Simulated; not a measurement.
# The substitutional impurity La_Ce in CeO2 (Fm-3m) at charge 0, part 3 of 3

One charge state (0) of a substitutional impurity in CeO2 (Fm-3m), run in a cell of 81 host atoms with 1 Ce taken out and 1 La put in.

Plane-wave PAW DFT, PBEsol+U (5 eV); relaxation and single points of a defect supercell.

So far: The structure; Relaxation, PBEsol+U (5 eV); Single point.

In doubt: a part-filled 4f shell, where there is one, can sit in one of many states (step 3), so energies may not be the lowest and differences between runs may mislead.

## (3) Single point (continued)

Level of this step: plane-wave PAW DFT, PBEsol+U; single point of a supercell; PAW set soft_1.

Electrostatic potential energy in the ac plane at fractional y = 0.333, through the centre, with atoms of Ce and La within 0.45 Å of it. With pseudopotentials it is smooth inside the atoms' cores, unlike the true potential.

Ten even steps from '_' (-32 eV) to '@' (15 eV), each cell a mean:
```
____..++%%@@@@%%**::______--**@@@@@@%%++..____..==%%@@@@@@##--__
::::--++%%@@@@@@@@**==::::--**@@@@@@@@%%**--::::==##@@@@@@@@##++
##****##@@@@@@@@@@@@%%##**##%%@@@@@@@@@@@@%%##**##%%@@@@@@@@@@@@
@@@@@@@@@@@@@@@@@@@@@@@@@@@@@@@@@@@@@@@@@@@@@@@@@@@@@@@@@@@@@@@@
@@@@@@@@@@@@@@@@%%%%@@@@@@@@@@@@@@@@@@%%@@@@@@@@@@@@@@@@@@%%%%@@
**%%@@@@@@@@@@##++==++##@@@@@@@@@@%%**++==**%%@@@@@@@@@@%%++====
..==##@@@@@@%%**::....::++%%@@@@@@%%++......--**@@@@@@@@##--..__
____--##@@@@@@##--______..++%%@@@@@@**..--**--::**@@@@@@%%==..__
____..++%%@@@@%%**::______--**@@@@@@%%++::==--..==%%@@@@@@##--__
::::::++%%@@@@@@@@**==::::--**@@@@@@@@%%**--::::==%%@@@@@@@@##++
##****##@@@@@@@@@@@@%%##**##%%@@@@@@@@@@@@%%######%%@@@@@@@@@@@@
@@@@@@@@@@@@@@@@@@@@@@@@@@@@@@@@@@@@@@@@@@@@@@@@@@@@@@@@@@@@@@@@
@@@@@@@@@@@@@@@@%%%%@@@@@@@@@@@@@@@@@@%%%%@@@@@@@@@@@@@@@@%%%%@@
**%%@@@@@@@@@@##++==++##@@@@@@@@@@%%**++==**%%@@@@@@@@@@%%**==++
..==##@@@@@@%%**::..__::++%%@@@@@@%%==::__..--**%%@@@@@@##--..__
____--##@@@@@@##--______..++%%@@@@%%++::______::**@@@@@@%%==..__
____..++%%@@@@%%**::______--**@@@@@@%%==..____..==%%@@@@@@##--__
::::::++%%@@@@@@@@##==::::--**@@@@@@@@%%**--::::==##@@@@@@@@##++
##****##@@@@@@@@@@@@%%##**##%%@@@@@@@@@@@@%%****##%%@@@@@@@@@@@@
@@@@@@@@@@@@@@@@@@@@@@@@@@@@@@@@@@@@@@@@@@@@@@@@@@@@@@@@@@@@@@@@
@@@@@@@@@@@@@@@@%%%%@@@@@@@@@@@@@@@@%%%%%%@@@@@@@@@@@@@@@@%%%%@@
**%%@@@@@@@@@@##++==++##@@@@@@@@@@%%**====**%%@@@@@@@@@@%%++==++
..==##@@@@@@%%**::..__::++%%@@@@@@%%==..__..--**%%@@@@@@##--..__
____--##@@@@@@##--______..++%%@@@@%%++..______::**@@@@@@%%==..__
```
Columns run along a (11.5 Å; values clipped at the 3rd and 97th percentile), rows up along c (11.5 Å). Atoms in or near the plane, at fractional coordinates: Ce at (0.00, 0.00), Ce at (0.00, 0.33), Ce at (0.00, 0.67), Ce at (0.33, 0.00), Ce at (0.33, 0.33), Ce at (0.33, 0.67), Ce at (0.67, 0.00), Ce at (0.67, 0.33), La at (0.67, 0.67).

Valence density in the ac plane at fractional y = 0.333, through the centre, with atoms of Ce and La within 0.45 Å of it. It is the smooth field of the valence electrons, not physical close to the nuclei.

Ten even steps from '_' (0.1 e/Å³) to '@' (2.2 e/Å³), each cell a mean:
```
@@@@##::________::##@@@@@@**..______..--%%@@@@@@==..______..++@@
**##**::__........::==####==..__..::....::++##**--..__........--
........____::::..____..::..____..::::..____..::..____..::::..__
____..________....________..________..__________..______......__
____..::..______________..::..________________..::::____________
..__..::::..__..--==--......::..____..----::..__..::..____::----
%%==......____::**@@@@##--..________--**##**++::________..==%%@@
%%@@++..______..**@@%%@@%%--________::**##%%##++::________==@@@@
@@@@##--________::##@@@@@@**..________--**######==________..++@@
**##**::__........::==####==..__......__::++**++--..__........--
........____::--::____..::..____..::::..____......____..::::..__
______________....________________......________________......__
____..::..______________..::::..______________......____________
..__..::::..__..--==--..__..::::____..----::....::::..____::----
%%==..__..____::**@@@@##--......__..--##@@%%++::......__..==%%@@
%%@@++..______..++@@%%@@%%--________::##@@%%@@**::________==@@@@
@@@@##::________::##@@@@@@**..______..--%%@@@@@@==..______..++@@
**##**::__..........==####==..__........::++##**--..__........--
..::....____::--::____..::..____..::::..____..::..____..::::..__
____..________....________..______......________________......__
____..::..______________..::::..______________..::::____________
..__..::::..__..--==--..__..::::____..----::....::::..____::----
%%==......____::**@@@@##--......__..--##@@%%**::......__..++%%@@
%%@@++..______..**@@%%@@%%--________::##@@%%@@**::________==@@@@
```
Columns run along a (11.5 Å), rows up along c (11.5 Å). Atoms in or near the plane, at fractional coordinates: Ce at (0.00, 0.00), Ce at (0.00, 0.33), Ce at (0.00, 0.67), Ce at (0.33, 0.00), Ce at (0.33, 0.33), Ce at (0.33, 0.67), Ce at (0.67, 0.00), Ce at (0.67, 0.33), La at (0.67, 0.67).

## (4) Results

```yaml
charge: 0
total_moment: 1.00 μB, locked in the input
energy_gained_in_the_first_finished_relaxation_of_this_state_as_set_up: 1.47 eV, from the randomly displaced start
largest_displacement_from_the_ideal_sites: 0.09 Å
neighbours_of_la70: O 2.43, O 2.43, O 2.43, O 2.43, O 2.43, O 2.43, O 2.43, O 2.44 Å
move_of_la70_off_its_site: 0.00 Å
states_at_the_filling_edge: filled in part
largest_moment_in_an_atom_s_sphere: 0.03 μB on O33, 2.4 Å from the centre; 3 others come within a tenth of that
```

At charge 0 the cell relaxes by 1.47 eV from its start (a figure that depends in part on that start) in its first finished relaxation; after the last one (PBEsol+U (5 eV)) atoms stand up to 0.09 Å from the ideal sites. place-levels (PBEsol+U (5 eV)) holds charge 0 at 1 μB, and puts (0/−1) at 0.03 eV above the valence top, with a gap of 2.29 eV. The energy fell by 1.469 eV from the randomly displaced start; against the sites as typed, O42 ends farthest off, by 0.09 Å. Under PBEsol+U (5 eV) at a 2×2×2 shifted mesh, some levels at the filling edge are filled in part, under a smearing of 0.01 eV. Under PBEsol+U (5 eV) the spin or a carrier reads as spread out; as far as it is, those hyperfine couplings shrink as the cell grows and aren't those of a centre alone. Fixed occupations did not converge here, and a width of 0.01 eV did. What this leaves open: gap and trapping depend on the U chosen (Ce f 5.0 eV); spin–orbit coupling, which can matter with heavy atoms, is left out.

Measured cost of this study's runs, whether or not they are used above:

| run | level | formula | atoms | charge | k-mesh | cutoff | hardware | runs | wall time |
| --- | --- | --- | --- | --- | --- | --- | --- | --- | --- |
| relaxation of atoms | PBEsol+U | LaCe26O54 | 81 | -1 | 1×1×1 | 420 eV | 4 threads of Arm Neoverse V1, shared host | 1 | 1.8 min |
| relaxation of atoms | PBEsol+U, spin-polarised | LaCe26O54 | 81 | 0 | 1×1×1 | 420 eV | 4 threads of Arm Neoverse V1, shared host | 1 | 8.1 min |
| write-host-input (post-processing) | – | CeO2 | 3 | 0 | – | – | 4 threads of Arm Neoverse V1, shared host | 2 | 0.71 to 0.73 s each |
| SCF, from a saved state | PBEsol+U | LaCe26O54 | 81 | -1 | 2×2×2 | 420 eV | 4 threads of Arm Neoverse V1, shared host | 1 | 9.5 min |
| SCF and fields at the nuclei, from a saved state | PBEsol+U, spin-polarised | LaCe26O54 | 81 | 0 | 2×2×2 | 420 eV | 4 threads of Arm Neoverse V1, shared host | 1 | 17 min |
| SCF | PBEsol+U | CeO2 | 81 | 0 | 2×2×2 | 420 eV | 4 threads of Arm Neoverse V1, shared host | 1 | 3.5 min |
| SCF and bands | PBEsol+U | CeO2 | 3 | 0 | 9×9×9 | 420 eV | 4 threads of Arm Neoverse V1, shared host | 1 | 1.5 s |
| place-levels (post-processing) | PBEsol+U | LaCe26O54 | 81 | 0 | – | – | 4 threads of Arm Neoverse V1, shared host | 1 | 0.25 s |
| SCF (altered settings) | PBEsol+U | LaCe26O54 | 81 | -1 | 1×1×1 | 500 eV | 4 threads of Arm Neoverse V1, shared host | 1 | 2.2 min |
| cell relaxation | PBEsol+U | CeO2 | 3 | 0 | 9×9×9 | 420 eV | 4 threads of Arm Neoverse V2, shared host | 1 | 3.3 s |
| DFPT phonons | PBEsol+U | CeO2 | 3 | 0 | 8×8×8 | 420 eV | 4 threads of Arm Neoverse V2, shared host | 1 | 21 s |
| relaxation of atoms | PBEsol+U | CeO2 | 81 | 0 | 1×1×1 | 420 eV | 4 threads of Arm Neoverse V2, shared host | 1 | 2.1 min |
| relaxation of atoms | PBEsol, spin-polarised | O | 2 | 0 | 1×1×1 | 420 eV | 2 threads of Arm Neoverse V2, shared host | 1 | 40 s |
| cell relaxation | PBEsol, spin-polarised | Ce | 1 | 0 | 13×13×13 | 420 eV | 2 threads of Arm Neoverse V2, overloaded host | 1 | 36 s |
| cell relaxation | PBEsol | La | 4 | 0 | 12×12×4 | 420 eV | 2 threads of Arm Neoverse V2, shared host | 1 | 59 s |

Each time is that of one step. Some steps read the files of earlier runs, which need not all be listed here.

[Logs are printed without paths, hosts, clocks, repeated set-up lines and the standing remarks that a program may print on its own settings, such as how far it seeks lower states.]

[Hosts, paths, dates, database ids (printed as entryN), source tags and the programs' standing remarks are cut or masked in the printed files.]

[A defect's name tells the site on which it was built; relaxed atoms can leave that site.]

[For some hosts the program warned that the k-mesh of the response run may be too coarse for force constants and the static dielectric constant; such warnings are not shown here.]
